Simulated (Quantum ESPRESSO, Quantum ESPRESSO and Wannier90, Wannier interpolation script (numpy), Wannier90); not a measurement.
# Turning the moments of GaCo

Aim: see how the Hall vector of GaCo follows the direction of the moments.

Main program and level: Quantum ESPRESSO and Wannier90; PBE, plane waves, spinors with spin–orbit coupling; Wannier interpolation.

## Step 1: The starting structure

Symmetry: Pm-3m, No. 221, cubic system. Conventional cell: a = 2.878 Å, b = 2.878 Å, c = 2.878 Å, α = 90.00°, β = 90.00°, γ = 90.00°. Nearest to Ga lie 8 Co at 2.49 Å. Nearest to Co lie 8 Ga at 2.49 Å. Farther neighbours are not listed.

The cell is taken from the Crystallography Open Database. 

## Step 2: Self-consistent run, Quantum ESPRESSO

Anomalous and spin Hall currents need spin–orbit coupling here, so the states are spinors from the start. The run fixes the density and the energy scale for the windows of the Wannier step. With the coupling on, the direction of the moments lowers the symmetry and decides which components may be finite.

Starting order: parallel moments, majority spin along (0.00, 0.00, 1.00).

The input, scf.in:

```
&control
  calculation = 'scf', prefix = 'w', outdir = './tmp', pseudo_dir = './pseudo'
/
&system
  ibrav = 0, nat = 2, ntyp = 2
  ecutwfc = 82
  occupations = 'smearing', smearing = 'fd', degauss = 0.003675
  nbnd = 47
  noncolin = .true., lspinorb = .true.
  starting_magnetization(2) = 0.176, angle1(2) = 0.0000, angle2(2) = 0.0000
/
&electrons
  conv_thr = 1e-09, mixing_beta = 0.4, mixing_mode = 'plain', electron_maxstep = 100
/
CELL_PARAMETERS angstrom
 2.87800000 0.00000000 0.00000000
 0.00000000 2.87800000 0.00000000
 0.00000000 0.00000000 2.87800000
ATOMIC_SPECIES
 Ga 1.0 Ga.upf
 Co 1.0 Co.upf
ATOMIC_POSITIONS crystal
 Ga 0.50000000 0.50000000 0.50000000
 Co 0.00000000 0.00000000 0.00000000
K_POINTS automatic
 7 7 7 0 0 0
```

Command:

```sh
$ OMP_NUM_THREADS=1 mpirun -n 4 pw.x -nk 4 -in scf.in > scf.out
```

Log:

```text
[excerpt: banner, timings and solver notes left out]
Program PWSCF v.7.5 starts
     bravais-lattice index     =            0
     lattice parameter (alat)  =       5.4386  a.u.
     unit-cell volume          =     160.8677 (a.u.)^3
     number of atoms/cell      =            2
     number of atomic types    =            2
     number of electrons       =        30.00
     number of Kohn-Sham states=           47
[...]
Called by *egterg:
     Called by h_psi:
                                        0.00s GPU  (     611 calls)
     General routines
     Parallel routines
=------------------------------------------------------------------------------=
   JOB DONE.
=------------------------------------------------------------------------------=
=------------------------------------------------------------------------------=
   JOB DONE.
=------------------------------------------------------------------------------=
[key lines of the parts left out:]
total magnetization       =    -0.00    -0.00     0.13 Bohr mag/cell
!    total energy              =    -458.98795317 Ry
the Fermi energy is    18.0724 ev
convergence has been achieved in  17 iterations
```

Elapsed: 39 s, on 4 MPI ranks of Arm Neoverse V1, shared host.

Read from the output:

* Fermi energy: 18.07 eV
* magnetization: 0, 0, 0.13 μB
* absolute magnetization: 0.15 μB

The largest moment falls to 0.14 μB, under the 0.15 μB that was set as the limit, so the next steps treat the state as non-magnetic and average over time reversal.

## Step 3: States on the Wannier mesh

This interface needs every point of a uniform mesh, without symmetry, and many empty states for the outer window.

The input, nscf.in:

```
&control
  calculation = 'nscf', prefix = 'w', outdir = './tmp', pseudo_dir = './pseudo', verbosity = 'low'
/
&system
  ibrav = 0, nat = 2, ntyp = 2
  ecutwfc = 82
  occupations = 'smearing', smearing = 'fd', degauss = 0.003675
  nbnd = 72
  noncolin = .true., lspinorb = .true.
  starting_magnetization(2) = 0.176, angle1(2) = 0.0000, angle2(2) = 0.0000
  nosym = .true., noinv = .true.
/
&electrons
  conv_thr = 1e-09, mixing_beta = 0.4, mixing_mode = 'plain', electron_maxstep = 100, diago_full_acc = .true.
/
CELL_PARAMETERS angstrom
 2.87800000 0.00000000 0.00000000
 0.00000000 2.87800000 0.00000000
 0.00000000 0.00000000 2.87800000
ATOMIC_SPECIES
 Ga 1.0 Ga.upf
 Co 1.0 Co.upf
ATOMIC_POSITIONS crystal
 Ga 0.50000000 0.50000000 0.50000000
 Co 0.00000000 0.00000000 0.00000000
K_POINTS crystal
125
 0.0000000000 0.0000000000 0.0000000000 0.00800000
 0.0000000000 0.0000000000 0.2000000000 0.00800000
 0.0000000000 0.0000000000 0.4000000000 0.00800000
 ... (the rest of the uniform mesh)
```

Command:

```sh
$ OMP_NUM_THREADS=1 mpirun -n 4 pw.x -nk 4 -in nscf.in > nscf.out
```

Log:

```text
[excerpt: banner, timings and solver notes left out]
[banner, memory and clock lines left out]
     bravais-lattice index     =            0
     lattice parameter (alat)  =       5.4386  a.u.
     unit-cell volume          =     160.8677 (a.u.)^3
     number of atoms/cell      =            2
     number of atomic types    =            2
     number of electrons       =        30.00
     number of Kohn-Sham states=           72
     kinetic-energy cutoff     =      82.0000  Ry
     charge density cutoff     =     328.0000  Ry
[...]
new r_m :   0.3572 (alat units)  1.9429 (a.u.) for type    2
     The potential is recalculated from file :
     ./tmp/w.save/charge-density
     Starting wfcs are   38 randomized atomic wfcs +   34 random wfcs
     Band Structure Calculation
     End of band structure calculation
     Number of k-points >= 100: set verbosity='high' to print the bands.
     the Fermi energy is    18.0666 ev
     (compare with:    18.0724 eV, computed in scf)
     XML data file, pseudopotentials, collected wavefunctions
                                        0.00s GPU  (    1183 calls)
                                        0.00s GPU  (    1183 calls)
```

The job ended after 96 s (4 MPI ranks).

## Step 4: Overlaps, projections and spin matrices

Overlaps between neighbouring points give spreads and the position operator; the spin matrices serve the spin current.

The input, pw2wan.in:

```
&inputpp
  outdir = './tmp', prefix = 'w', seedname = 'w'
  write_mmn = .true., write_amn = .true., write_spn = .true., spn_formatted = .true.
/
```

Command:

```sh
$ OMP_NUM_THREADS=1 mpirun -n 4 pw2wannier90.x -in pw2wan.in > pw2wannier90.out
```

Log:

```text
[excerpt: banner, timings and solver notes left out]
[banner, memory and clock lines left out]
     Reading nscf_save data
     ./tmp/w.save/
     IMPORTANT: XC functional enforced from input :
     Exchange-correlation= PBE
                           (   1   4   3   4   0   0   0)
     Any further DFT definition will be discarded
     Please, verify this is what you really want
     Reading collected, re-writing distributed wavefunctions
      Spin CASE ( non-collinear )
  Wannier mode is: standalone
  -----------------
  *** Reading nnkp
  -----------------
[...]
0.500000    0.500000    0.500000  1  1  1    1.000000
[... cut ...]
  *** Compute  A projections
  Number of local k points =      125
  AMN calculated
  ---------------
  *** Compute  M
  ---------------
  Number of local k points =      125
  MMN calculated
  ------------------
  *** Compute  Spin
  ------------------
  Number of local k points =      125
  SPIN calculated
  *** Orbital terms are not computed
  *** SHC terms are not computed
  ----------------
  *** Write bands
  ----------------
  *** Plot info is not printed
  *** Parity info is not printed
  ------------
  *** Stop pp
  ------------
     Internal routines:
     Internal routines:
```

It took 25 s on 4 MPI ranks.

## Step 5: Subspace and localisation

Wannier90 first disentangles the subspace, then fixes the gauge.

The input, w.win:

```
num_wann = 26
num_bands = 54
exclude_bands = 1-18
dis_win_max = 58.32
dis_froz_max = 21.07
dis_num_iter = 200
dis_conv_tol = 1e-7
dis_mix_ratio = 0.8
num_iter = 200
conv_tol = 1e-6
conv_window = 4
num_print_cycles = 50
guiding_centres = true
spinors = true
spn_formatted = true
write_u_matrices = true
begin projections
f=0.500000,0.500000,0.500000:s;p
f=0.000000,0.000000,0.000000:s;p;d
end projections
begin unit_cell_cart
ang
 2.87800000 0.00000000 0.00000000
 0.00000000 2.87800000 0.00000000
 0.00000000 0.00000000 2.87800000
end unit_cell_cart
begin atoms_frac
Ga 0.50000000 0.50000000 0.50000000
Co 0.00000000 0.00000000 0.00000000
end atoms_frac
mp_grid = 5 5 5
begin kpoints
 0.0000000000 0.0000000000 0.0000000000
 0.0000000000 0.0000000000 0.2000000000
 0.0000000000 0.0000000000 0.4000000000
 ... (the rest of the uniform mesh)
end kpoints
```

Command:

```sh
$ OMP_NUM_THREADS=1 mpirun -n 4 wannier90.x w > wannier90.out
```

Log:

```text
[excerpt: banners, tables of k-points and intermediate centres left out]
                                    SYSTEM
                                    ------
                              Lattice Vectors (Ang)
                    a_1     2.878000   0.000000   0.000000
                    a_2     0.000000   2.878000   0.000000
                    a_3     0.000000   0.000000   2.878000
                   Unit Cell Volume:      23.83814  (Ang^3)
                        Reciprocal-Space Vectors (Ang^-1)
                    b_1     2.183178   0.000000   0.000000
[...]
 All done: wannier90 exiting
```

Read from the output:

```
gauge-invariant spread : 17.83 Å²
diagonal spread        : 0.009211 Å²
off-diagonal spread    : 5.210 Å²
total spread           : 23.05 Å²
```

## Step 6: Interpolation on dense meshes

The spin Berry curvature peaks sharply where spin–orbit coupling splits states near the Fermi energy, so the sum is repeated on finer meshes, and a temperature smooths the occupation step.

A script takes Wannier90's subspace and gauge as they are, with no iterations of its own, and reads the exact spin matrices. Pairs of states closer than 0.02 eV are damped in the spin and orbital sums (the key broadening serves the optics alone). Meshes are rounded to multiples of the Wannier mesh, and the results are averaged over the point group, which imposes its zeros and equalities. Vectors are given as (σ_yz, σ_zx, σ_xy). The axis is that of the majority spin, which the programs print as a positive magnetization (up less down electrons); the magnetic moment of electrons points against their spin, so papers that count along it give the other sign.

The input, berry.in:

```
seed = w
model = wannier90
reduce_mesh = true
fermi_energy = 18.07238
temperature = 200
threads = 4
electrons = 12
meshes = 35 35 35  75 75 75  110 110 110
outer_window = 5.75 58.32
frozen_window = 5.75 21.07
broadening = 0.1
```

Command:

```sh
$ python berry.py berry.in
```

Log:

```text
Wannier interpolation of Berry-phase quantities

 bands 54, functions 26, k-points 125 (5 5 5), neighbours 6
 states in the outer window: 46 to 52; frozen: 12 to 16
 subspace: Omega_I = 17.8342 A^2 [...]; least singular value of the projections 3.60e-01; [...]; share on the trial orbitals 0.9694
 total spread 23.0537 A^2
   n      centre (A)                     spread (A^2)
   1    1.1887    1.7818    1.7679     1.0910
   2    1.8406    1.1732    1.2016     1.0917
   3    1.3092    1.5417    0.9291     1.0937
   4    1.4663    1.3699    1.9695     1.0952
   5    1.9694    1.4898    1.4939     1.0949
   6    0.9637    1.2622    1.2637     1.0930
[...]
sums are averaged over 96 operations of the point group (48 with time reversal)
 Fermi level of the model for 12 electrons at 200 K: 18.0399 eV (-33 meV from the typed one)
 model ready after 5 s

 anomalous Hall conductivity at the Fermi level (S/cm)
   mesh            T = 0: yz          zx          xy    |  T: yz          zx          xy       seconds   points summed
   35   35   35          0.0         0.0         0.0  |         0.0         0.0         0.0      15.2     42875
   75   75   75          0.0         0.0         0.0  |         0.0         0.0         0.0       5.5     15000
  110  110  110          0.0         0.0         0.0  |         0.0         0.0         0.0      16.2     45500
 mesh 35 35 35: spin Hall z:xy x:yz y:zx     117.4     117.4     117.4; orbital    1047.9    1047.9    1047.9; Nernst   0.000   0.000   0.000
 mesh 75 75 75: spin Hall z:xy x:yz y:zx     124.2     124.2     124.2; orbital    1044.2    1044.2    1044.2; Nernst   0.000   0.000   0.000
 mesh 110 110 110: spin Hall z:xy x:yz y:zx     116.5     116.5     116.5; orbital    1047.3    1047.3    1047.3; Nernst   0.000   0.000   0.000
 largest part removed by the averaging on the shifted mesh 35 35 35 (noise of model and mesh): ahc 36, shc 46, ohc 44

 at the Fermi level, T = 200 K: states below 12.000, density of states 1.723 /eV a cell
[...]
plasma energies xx yy zz (eV):    4.065    4.065    4.065
[...]
spin Hall conductivity ((hbar/e) S/cm); rows current, columns field
   x         0.0        0.0        0.0
             0.0        0.0      116.5
             0.0     -116.5        0.0
   y         0.0        0.0     -116.5
             0.0        0.0        0.0
           116.5        0.0        0.0
   z         0.0      116.5        0.0
          -116.5        0.0        0.0
             0.0        0.0        0.0
 orbital (atom-centred) Hall conductivity ((hbar/e) S/cm); rows current, columns field
   x         0.0        0.0        0.0
             0.0        0.0     1047.3
             0.0    -1047.3        0.0
   y         0.0        0.0    -1047.3
             0.0        0.0        0.0
          1047.3        0.0        0.0
   z         0.0     1047.3        0.0
         -1047.3        0.0        0.0
             0.0        0.0        0.0
[...]
done after 42 s
```

Wall time 43 s (4 threads); peak memory 0.4 GiB.

The model could not be held against a path, so its sums are not taken as properties.

Read from the output:

* least singular value of the projections: 0.3603

## Step 7: SCF on spinors, Quantum ESPRESSO

The moments are set along another axis, and the chain is run anew.

Starting order: parallel moments, majority spin along (0.58, 0.58, 0.58).

Changes to scf.in since step 2:

```diff
@@ -9,3 +9,3 @@
   noncolin = .true., lspinorb = .true.
-  starting_magnetization(2) = 0.176, angle1(2) = 0.0000, angle2(2) = 0.0000
+  starting_magnetization(2) = 0.176, angle1(2) = 54.7356, angle2(2) = 45.0000
 /
```

Command:

```sh
$ OMP_NUM_THREADS=1 mpirun -n 4 pw.x -nk 4 -in scf.in > scf.out
```

Log:

```text
[excerpt: banner, timings and solver notes left out]
[banner, memory and clock lines left out]
     bravais-lattice index     =            0
     lattice parameter (alat)  =       5.4386  a.u.
     unit-cell volume          =     160.8677 (a.u.)^3
     number of atoms/cell      =            2
     number of atomic types    =            2
     number of electrons       =        30.00
[...]
xc contribution           =     -98.11480376 Ry
     ewald contribution        =    -304.10919680 Ry
     total magnetization       =     0.07     0.07     0.07 Bohr mag/cell
     absolute magnetization    =     0.15 Bohr mag/cell
     convergence has been achieved in  17 iterations
     XML data file, charge density, pseudopotentials, collected wavefunctions
                                        0.00s GPU  (     697 calls)
                                        0.00s GPU  (     697 calls)
[key lines of the parts left out:]
!    total energy              =    -458.98795317 Ry
the Fermi energy is    18.0724 ev
```

It took 42 s on 4 MPI ranks.

Read from the output:

```
Fermi energy           : 18.07 eV
magnetization          : 0.07, 0.07, 0.07 μB
absolute magnetization : 0.15 μB
```

The largest moment falls to 0.14 μB, under the 0.15 μB that was set as the limit, so the next steps treat the state as non-magnetic and average over time reversal.

## Step 8: Subspace and localisation

Wannier90 is run for this member, with up to 200 localisation steps.

w.win is that of step 5.

Command:

```sh
$ OMP_NUM_THREADS=1 mpirun -n 4 wannier90.x w > wannier90.out
```

Log:

```text
[excerpt: banners, tables of k-points and intermediate centres left out]
                                    SYSTEM
                                    ------
                              Lattice Vectors (Ang)
                    a_1     2.878000   0.000000   0.000000
                    a_2     0.000000   2.878000   0.000000
                    a_3     0.000000   0.000000   2.878000
                   Unit Cell Volume:      23.83814  (Ang^3)
                        Reciprocal-Space Vectors (Ang^-1)
                    b_1     2.183178   0.000000   0.000000
[...]
 All done: wannier90 exiting
```

Read from the output:

| Item | Value |
| --- | --- |
| gauge-invariant spread | 17.83 Å² |
| diagonal spread | 0.01193 Å² |
| off-diagonal spread | 5.528 Å² |
| total spread | 23.37 Å² |

## Step 9: Interpolation on dense meshes

The same sums are made on Wannier90's model.

Changes to berry.in since step 6:

```diff
@@ -3,3 +3,3 @@
 reduce_mesh = true
-fermi_energy = 18.07238
+fermi_energy = 18.07239
 temperature = 200
```

Command:

```sh
$ python berry.py berry.in
```

Log:

```text
Wannier interpolation of Berry-phase quantities

 bands 54, functions 26, k-points 125 (5 5 5), neighbours 6
 states in the outer window: 46 to 52; frozen: 12 to 16
 subspace: Omega_I = 17.8342 A^2 [...]; least singular value of the projections 3.60e-01; [...]; share on the trial orbitals 0.9694
 total spread 23.3737 A^2
   n      centre (A)                     spread (A^2)
   1    1.6603    1.8594    1.6887     1.0919
   2    1.7478    1.0907    1.1706     1.0933
   3    1.5470    1.4633    0.9148     1.0944
   4    1.5117    1.3787    1.9665     1.0968
   5    0.9074    1.4532    1.5025     1.0948
   6    0.9220    1.3523    1.3269     1.0951
[...]
sums are averaged over 96 operations of the point group (48 with time reversal)
 Fermi level of the model for 12 electrons at 200 K: 18.0385 eV (-34 meV from the typed one)
 model ready after 5 s

 anomalous Hall conductivity at the Fermi level (S/cm)
   mesh            T = 0: yz          zx          xy    |  T: yz          zx          xy       seconds   points summed
   35   35   35          0.0         0.0         0.0  |         0.0         0.0         0.0      15.4     42875
   75   75   75          0.0         0.0         0.0  |         0.0         0.0         0.0       5.6     15000
  110  110  110          0.0         0.0         0.0  |         0.0         0.0         0.0      16.4     45500
 mesh 35 35 35: spin Hall z:xy x:yz y:zx     120.5     120.5     120.5; orbital    1046.0    1046.0    1046.0; Nernst   0.000   0.000   0.000
 mesh 75 75 75: spin Hall z:xy x:yz y:zx     133.8     133.8     133.8; orbital    1041.1    1041.1    1041.1; Nernst   0.000   0.000   0.000
 mesh 110 110 110: spin Hall z:xy x:yz y:zx     129.1     129.1     129.1; orbital    1042.4    1042.4    1042.4; Nernst   0.000   0.000   0.000
 largest part removed by the averaging on the shifted mesh 35 35 35 (noise of model and mesh): ahc 35, shc 41, ohc 47

 at the Fermi level, T = 200 K: states below 12.000, density of states 1.711 /eV a cell
[...]
plasma energies xx yy zz (eV):    4.070    4.070    4.070
[...]
spin Hall conductivity ((hbar/e) S/cm); rows current, columns field
   x         0.0        0.0        0.0
             0.0        0.0      129.1
             0.0     -129.1        0.0
   y         0.0        0.0     -129.1
             0.0        0.0        0.0
           129.1        0.0        0.0
   z         0.0      129.1        0.0
          -129.1        0.0        0.0
             0.0        0.0        0.0
 orbital (atom-centred) Hall conductivity ((hbar/e) S/cm); rows current, columns field
   x         0.0        0.0        0.0
             0.0        0.0     1042.4
             0.0    -1042.4        0.0
   y         0.0        0.0    -1042.4
             0.0        0.0        0.0
          1042.4        0.0        0.0
   z         0.0     1042.4        0.0
         -1042.4        0.0        0.0
             0.0        0.0        0.0
[...]
done after 43 s
```

The job ended after 43 s (4 threads; peak memory 0.4 GiB; 2.7 min of CPU time).

The model could not be held against a path, so its sums are not taken as properties.

This step gave:

```yaml
least_singular_value_of_the_projections: 0.3603
```

## Step 10: What came out

| Item | Value |
| --- | --- |
| comparison | none obtained |

**Reading.** Fewer than two runs gave values that stand (spin along (0.00, 0.00, 1.00): the model could not be checked on a path and spin along (0.58, 0.58, 0.58): the model could not be checked on a path), so the series gives no comparison.

[Logs and program files are shortened in this print: banners, set-up blocks, solver, clock and traceback lines can be left out without a mark of their own.]

[Logs are printed without paths, hosts, clocks, repeated set-up lines and the standing remarks that a program may print on its own settings, such as how far it seeks lower states.]

[Hosts, paths, dates, database ids (printed as entryN), source tags and the programs' standing remarks are cut or masked in the printed files.]

[Where a cell is said to come from a database of computed structures, the database is the Materials Project.]

[Lattice constants of own cells that a recipe calls measured were typed without a cited source.]
